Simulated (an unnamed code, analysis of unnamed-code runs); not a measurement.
**ScOF (P2_1/c): the host for defect calculations**

Aim: the runs on the perfect crystal ScOF (P2_1/c) that a defect calculation needs first.

Program: the unnamed code. Level of theory: plane-wave PAW DFT, PBEsol; single point of the host's primitive cell on a dense mesh, in the first sound run; inputs show where later runs differ. Results are calculated unless marked as measured.

## 1. The structure

It takes space group P2_1/c (No. 14, monoclinic). The conventional cell has a = 5.154 Å, b = 5.124 Å, c = 5.213 Å, α = 90.00°, β = 99.99°, γ = 90.00°. Nearest to Sc lie 4 O at 2.06 to 2.12 Å and 3 F at 2.12 to 2.26 Å. Nearest to O lie 4 Sc at 2.06 to 2.12 Å. Nearest to F lie 3 Sc at 2.12 to 2.26 Å. Farther neighbours and most contacts between anions are not listed.

## 2. Primitive cell on a dense mesh

A dense mesh gives the host's converged energy, against which the supercell's sampling is tested.

Contents of dense/input.yaml:

```yaml
crystal:
  lattice:
    - [5.1537628936, 0.0, -0.005580872]
    - [0.0, 5.1244897808, 0.0]
    - [-0.899249505, 0.0, 5.1352937698]
  atoms:
    - { symbol: Sc, position: [0.69172872, 0.472020584, 0.288034661] }
    - { symbol: Sc, position: [0.30827128, 0.972020584, 0.211965339] }
    - { symbol: Sc, position: [0.30827128, 0.527979416, 0.711965339] }
    - { symbol: Sc, position: [0.69172872, 0.027979416, 0.788034661] }
    - { symbol: O, position: [0.5437008799, 0.7462066387, 0.0119435432] }
    - { symbol: O, position: [0.4562991201, 0.2462066387, 0.4880564568] }
    - { symbol: O, position: [0.4562991201, 0.2537933613, 0.9880564568] }
    - { symbol: O, position: [0.5437008799, 0.7537933613, 0.5119435432] }
    - { symbol: F, position: [0.9427333576, 0.3272621715, 0.659059923] }
    - { symbol: F, position: [0.0572666424, 0.8272621715, 0.840940077] }
    - { symbol: F, position: [0.0572666424, 0.6727378285, 0.340940077] }
    - { symbol: F, position: [0.9427333576, 0.1727378285, 0.159059923] }
basis:
  ecutwfc: 700
  xc_grid: 2
hamiltonian:
  xc: pbesol
kpoints:
  mp_grid: { grid: [6, 6, 6] }
scf:
  occupations: { method: fermi_dirac, width: 0.01 }
  max_iter: 80
```

Run with:

```bash
$ dft run input.yaml --threads 4 --pin off --max-ram 7536MiB --backend cpu --events-out ev --progress --plain --runs-dir out
```

Numbers of over 12 decimals in the logs are rounded to 6 here.

Output:

```text
Engine: dft, x86_64-unknown-linux-gnu
Pseudopotentials: kind: paw
Pseudopotential: Sc, paw, valence charge 11, recommended cutoff 420 eV (normal), Sc.paw
Pseudopotential: O, paw, valence charge 6, recommended cutoff 420 eV (normal), O.paw
Pseudopotential: F, paw, valence charge 7, recommended cutoff 420 eV (normal), F.paw
Functional definition: PBEsol
  exchange = pbesol_x
  correlation = pbesol_c
Crystal: 12 atoms, lattice volume = 135.599 Å³
Basis set: ecut = 700 eV, 5699 PW (Γ), exchange–correlation on 90×90×90 points (8 copies of the dense FFT grid, shifted against one another)
Bands: 60, of which v1, the nominal top of the filled ones, is band 48 counted from 1 (47 counted from 0)
Symmetry: 4 space group operations
Space group: P21/c (ITA 14), of the structure as read, at distance tolerance 5.1e-5 Å
k-points: 80 of 216
Non-local potential: Sc, projectors of the file, l = 0: 3, l = 1: 2, l = 2: 3, l = 3: 1
Non-local potential: O, projectors of the file, l = 0: 2, l = 1: 2, l = 2: 1
Non-local potential: F, projectors of the file, l = 0: 2, l = 1: 2, l = 2: 1
PAW form: soft (Blöchl's): semilocal exchange-correlation on the pseudo side does not see the compensation charge
PAW frozen core: Sc, regenerated for the run's functional, and the local potential with it (the file was generated under x = pbe(κ = 0.804, μ = 0.219515), c = pbe(β = 0.066725))
PAW frozen core: O, regenerated for the run's functional, and the local potential with it (the file was generated under x = pbe(κ = 0.804, μ = 0.219515), c = pbe(β = 0.066725))
PAW frozen core: F, regenerated for the run's functional, and the local potential with it (the file was generated under x = pbe(κ = 0.804, μ = 0.219515), c = pbe(β = 0.066725))
PAW one-centre angular grid: Sc, 590 points (default); XC on 64 Gauss nodes
PAW one-centre angular grid: O, 110 points (default); XC on 64 Gauss nodes
PAW one-centre angular grid: F, 110 points (default); XC on 64 Gauss nodes
Initial density: superposition of atomic densities (neutral atoms: chi_scale 0, normalization atom), corrected by the library's trained network
Initial wavefunctions: pseudopotential atomic-orbital guess
Functional: x = pbesol(κ = 0.804, μ = 0.123457), c = pbesol(β = 0.046)
SCF iter   1: F=—  HF=-13915.182287 eV  |F-HF|=—  |Δ(HF+E_count)|=         —  Δρ=1.67e-2  dr2=2.90e-1  ethr=1.77e-3  ⟨swp⟩=5.2  Hψ=17999  notcnv=0  defer=39
preconditioner: auto → Resta (q_TF=auto, 2.576 Å⁻¹)  ε∞=3.9  [insulator: Δε(μ)=4.357 eV  Ē_g=17.495 eV  σ=0.010 eV  W_gap=1.00  n_scr=36 (ndim 8)  ℏωp=29.9 eV  f_vac=0.063  D(μ)=0.00/eV (n_scr^D=0)  ε∞_Penn≈3.9]
SCF iter   2: F=—  HF=-13915.114760 eV  |F-HF|=—  |Δ(HF+E_count)|=   6.75e-2  Δρ=4.99e-3  dr2=2.16e-2  ethr=3.02e-4  ⟨swp⟩=2.2  Hψ=8246  notcnv=0  defer=490
SCF iter   3: F=—  HF=-13915.110289 eV  |F-HF|=—  |Δ(HF+E_count)|=   4.47e-3  Δρ=1.68e-3  dr2=2.95e-3  ethr=2.25e-5  ⟨swp⟩=2.9  Hψ=7210  notcnv=0  defer=250
automatic band count: iteration 3 solves 57 bands in place of 60: the levels show a gap, and the empty bands left out lie too high to hold charge; the band table lists the bands solved (type scf.n_extra_bands for more)
SCF iter   4: F=—  HF=-13915.110232 eV  |F-HF|=—  |Δ(HF+E_count)|=   5.74e-5  Δρ=7.36e-4  dr2=4.93e-4  ethr=3.08e-6  ⟨swp⟩=2.2  Hψ=8310  notcnv=0  defer=250
SCF iter   5: F=—  HF=-13915.110215 eV  |F-HF|=—  |Δ(HF+E_count)|=   1.75e-5  Δρ=1.97e-4  dr2=6.06e-5  ethr=5.14e-7  ⟨swp⟩=2.0  Hψ=6731  notcnv=0  defer=250
SCF iter   6: F=—  HF=-13915.110100 eV  |F-HF|=—  |Δ(HF+E_count)|=   1.14e-4  Δρ=4.24e-5  dr2=3.40e-6  ethr=6.31e-8  ⟨swp⟩=2.0  Hψ=6240  notcnv=0  defer=250
SCF iter   7: F=—  HF=-13915.110103 eV  |F-HF|=—  |Δ(HF+E_count)|=   2.96e-6  Δρ=1.08e-5  dr2=1.67e-7  ethr=3.54e-9  ⟨swp⟩=2.0  Hψ=7376  notcnv=0  defer=250
SCF iter   8: F=-13915.110103 eV  HF=-13915.110103 eV  |F-HF|=2.05e-8  |Δ(HF+E_count)|=   1.00e-7  Δρ=3.43e-6  dr2=1.91e-8  ethr=1.41e-10  ⟨swp⟩=2.3  Hψ=8785  notcnv=0
SCF 1 converged in 8 iterations: F = -13915.110103 eV  dr2 = 1.91e-8
  greatest PAW one-centre occupation: 0.998 electrons in one spin orbital (limit 2), on the Sc atom at site 3 (counted from 0), in its partial waves of l = 0
SCF converged after 8 iterations
Free energy (F): -13915.110103 eV
Harris-Foulkes:  -13915.110103 eV  (|F-HF|=2.05e-8)
Internal energy: -13915.110103 eV  (E = F + TS)
E sigma→0 (E₀):  -13915.110103 eV
Fermi energy:    9.713543 eV
--- Per-component energies (eV) ---
  E_band       = -705.630199
  E_kinetic    = 2582.565005
  E_local      = -6529.905436  (includes V_loc(G=0)·N_el)
  E_nonlocal   = 806.112085
  E_hartree    = 2302.014428
  E_xc         = -1029.250979
  E_vxc        = -1307.178043  (∫ρ·V_xc dr)
  E_paw        = -5107.142483  (= ΣΔE_a)
  E_vpaw       = -861.255887  (= ΣTr[D̂ρ^β])
  E_aug_tail   = 0.001561  (compensation charges beyond the density's cutoff)
  E_ewald      = -6940.331307
  E_core_change = 0.827022  (= ΣΔE_core)
  E_smearing   = -0.000000  (= −TS)
  E_closure    = -0.000000  (closes the sum)
  Σ components = -13915.110103   (vs F -13915.110103, Δ=0.00e0)
```

Wall time 9.2 s (4 threads of Intel Xeon 6975P-C (Granite Rapids), shared host); peak memory 1.4 GiB.

## 3. Self-consistent run

This step: plane-wave PAW DFT, PBEsol; single point of the defect-free supercell, a test of its k-points (unnamed code).

System of this step: ScOF (P2_1/c). The cell holds 48 atoms: 16 Sc, 16 O and 16 F. Its edges and angles: a = 9.451 Å, b = 8.407 Å, c = 9.451 Å, α = 109.8°, β = 114.3°, γ = 108.8°.

Contents of pristine.sampling/input.yaml:

```yaml
crystal:
  lattice:
    - [-6.0530123986, 5.1244897808, 5.1408746418]
    - [4.2545133886, -5.1244897808, 5.1297128978]
    - [6.0530123986, 5.1244897808, -5.1408746418]
  atoms:
    - { symbol: Sc, position: [0.3800276225, 0.4898816905, 0.581874652] }
    - { symbol: Sc, position: [0.3800276225, 0.9898816905, 0.081874652] }
    - { symbol: Sc, position: [0.8800276225, 0.4898816905, 0.081874652] }
    - { symbol: Sc, position: [0.8800276225, 0.9898816905, 0.581874652] }
    - { symbol: Sc, position: [0.0919929615, 0.2601183095, 0.140145932] }
    - { symbol: Sc, position: [0.0919929615, 0.7601183095, 0.640145932] }
    - { symbol: Sc, position: [0.5919929615, 0.2601183095, 0.640145932] }
    - { symbol: Sc, position: [0.5919929615, 0.7601183095, 0.140145932] }
    - { symbol: Sc, position: [0.1199723775, 0.0101183095, 0.418125348] }
    - { symbol: Sc, position: [0.1199723775, 0.5101183095, 0.918125348] }
    - { symbol: Sc, position: [0.6199723775, 0.0101183095, 0.918125348] }
    - { symbol: Sc, position: [0.6199723775, 0.5101183095, 0.418125348] }
    - { symbol: Sc, position: [0.4080070385, 0.2398816905, 0.859854068] }
    - { symbol: Sc, position: [0.4080070385, 0.7398816905, 0.359854068] }
    - { symbol: Sc, position: [0.9080070385, 0.2398816905, 0.359854068] }
    - { symbol: Sc, position: [0.9080070385, 0.7398816905, 0.859854068] }
    - { symbol: O, position: [0.3790750909, 0.2778222115, 0.6449537593] }
    - { symbol: O, position: [0.3790750909, 0.7778222115, 0.1449537593] }
    - { symbol: O, position: [0.8790750909, 0.2778222115, 0.1449537593] }
    - { symbol: O, position: [0.8790750909, 0.7778222115, 0.6449537593] }
    - { symbol: O, position: [0.3671315478, 0.4721777885, 0.3512528794] }
    - { symbol: O, position: [0.3671315478, 0.9721777885, 0.8512528794] }
    - { symbol: O, position: [0.8671315478, 0.4721777885, 0.8512528794] }
    - { symbol: O, position: [0.8671315478, 0.9721777885, 0.3512528794] }
    - { symbol: O, position: [0.1209249091, 0.2221777885, 0.3550462407] }
    - { symbol: O, position: [0.1209249091, 0.7221777885, 0.8550462407] }
    - { symbol: O, position: [0.6209249091, 0.2221777885, 0.8550462407] }
    - { symbol: O, position: [0.6209249091, 0.7221777885, 0.3550462407] }
    - { symbol: O, position: [0.1328684522, 0.0278222115, 0.6487471206] }
    - { symbol: O, position: [0.1328684522, 0.5278222115, 0.1487471206] }
    - { symbol: O, position: [0.6328684522, 0.0278222115, 0.1487471206] }
    - { symbol: O, position: [0.6328684522, 0.5278222115, 0.6487471206] }
    - { symbol: F, position: [0.4931610473, 0.3008966403, 0.1349977646] }
    - { symbol: F, position: [0.4931610473, 0.8008966403, 0.6349977646] }
    - { symbol: F, position: [0.9931610473, 0.3008966403, 0.6349977646] }
    - { symbol: F, position: [0.9931610473, 0.8008966403, 0.1349977646] }
    - { symbol: F, position: [0.3341011243, 0.4491033597, 0.942264407] }
    - { symbol: F, position: [0.3341011243, 0.9491033597, 0.442264407] }
    - { symbol: F, position: [0.8341011243, 0.4491033597, 0.442264407] }
    - { symbol: F, position: [0.8341011243, 0.9491033597, 0.942264407] }
    - { symbol: F, position: [0.0068389527, 0.1991033597, 0.8650022354] }
    - { symbol: F, position: [0.0068389527, 0.6991033597, 0.3650022354] }
    - { symbol: F, position: [0.5068389527, 0.1991033597, 0.3650022354] }
    - { symbol: F, position: [0.5068389527, 0.6991033597, 0.8650022354] }
    - { symbol: F, position: [0.1658988757, 0.0508966403, 0.057735593] }
    - { symbol: F, position: [0.1658988757, 0.5508966403, 0.557735593] }
    - { symbol: F, position: [0.6658988757, 0.0508966403, 0.557735593] }
    - { symbol: F, position: [0.6658988757, 0.5508966403, 0.057735593] }
basis:
  ecutwfc: 700
  xc_grid: 2
hamiltonian:
  xc: pbesol
kpoints:
  mp_grid: { grid: [1, 1, 1] }
scf:
  occupations: { method: fermi_dirac, width: 0.01 }
  max_iter: 80
```

Output:

```text
[...]
Crystal: 48 atoms, lattice volume = 542.398 Å³
Basis set: ecut = 700 eV, 22833 PW (Γ), exchange–correlation on 180×150×180 points (8 copies of the dense FFT grid, shifted against one another)
Bands: 240, of which v1, the nominal top of the filled ones, is band 192 counted from 1 (191 counted from 0)
Symmetry: 16 space group operations
[...]
k-points: 1
[...]
SCF iter   1: F=—  HF=-55660.570516 eV  |F-HF|=—  |Δ(HF+E_count)|=         —  Δρ=1.64e-2  dr2=1.12e0  ethr=1.77e-3  ⟨swp⟩=6.0  Hψ=864  notcnv=0  defer=22
[...]
SCF iter   8: F=-55660.292403 eV  HF=-55660.292403 eV  |F-HF|=6.35e-8  |Δ(HF+E_count)|=   3.42e-7  Δρ=3.14e-6  dr2=6.44e-8  ethr=1.41e-10  ⟨swp⟩=3.0  Hψ=427  notcnv=0
SCF 1 converged in 8 iterations: F = -55660.292403 eV  dr2 = 6.44e-8
[...]
SCF converged after 8 iterations
Free energy (F): -55660.292403 eV
[...]
Internal energy: -55660.292403 eV  (E = F + TS)
E sigma→0 (E₀):  -55660.292403 eV
Fermi energy:    9.756874 eV
[...]
```

Run time: 2.9 s. Hardware: 4 threads; peak memory 1.4 GiB.

Numbers from this step:

```yaml
energy_over_dense_mesh: 0.003084 eV/atom
```

(Part 1 of 3 ends here.)

[Logs are printed without paths, hosts, clocks, repeated set-up lines and the standing remarks that a program may print on its own settings, such as how far it seeks lower states.]

[Hosts, paths, dates, database ids (printed as entryN), source tags and the programs' standing remarks are cut or masked in the printed files.]

[Runs of the host that timed out are not shown.]

[For some hosts the program warned that the k-mesh of the response run may be too coarse for force constants and the static dielectric constant; such warnings are not always shown.]
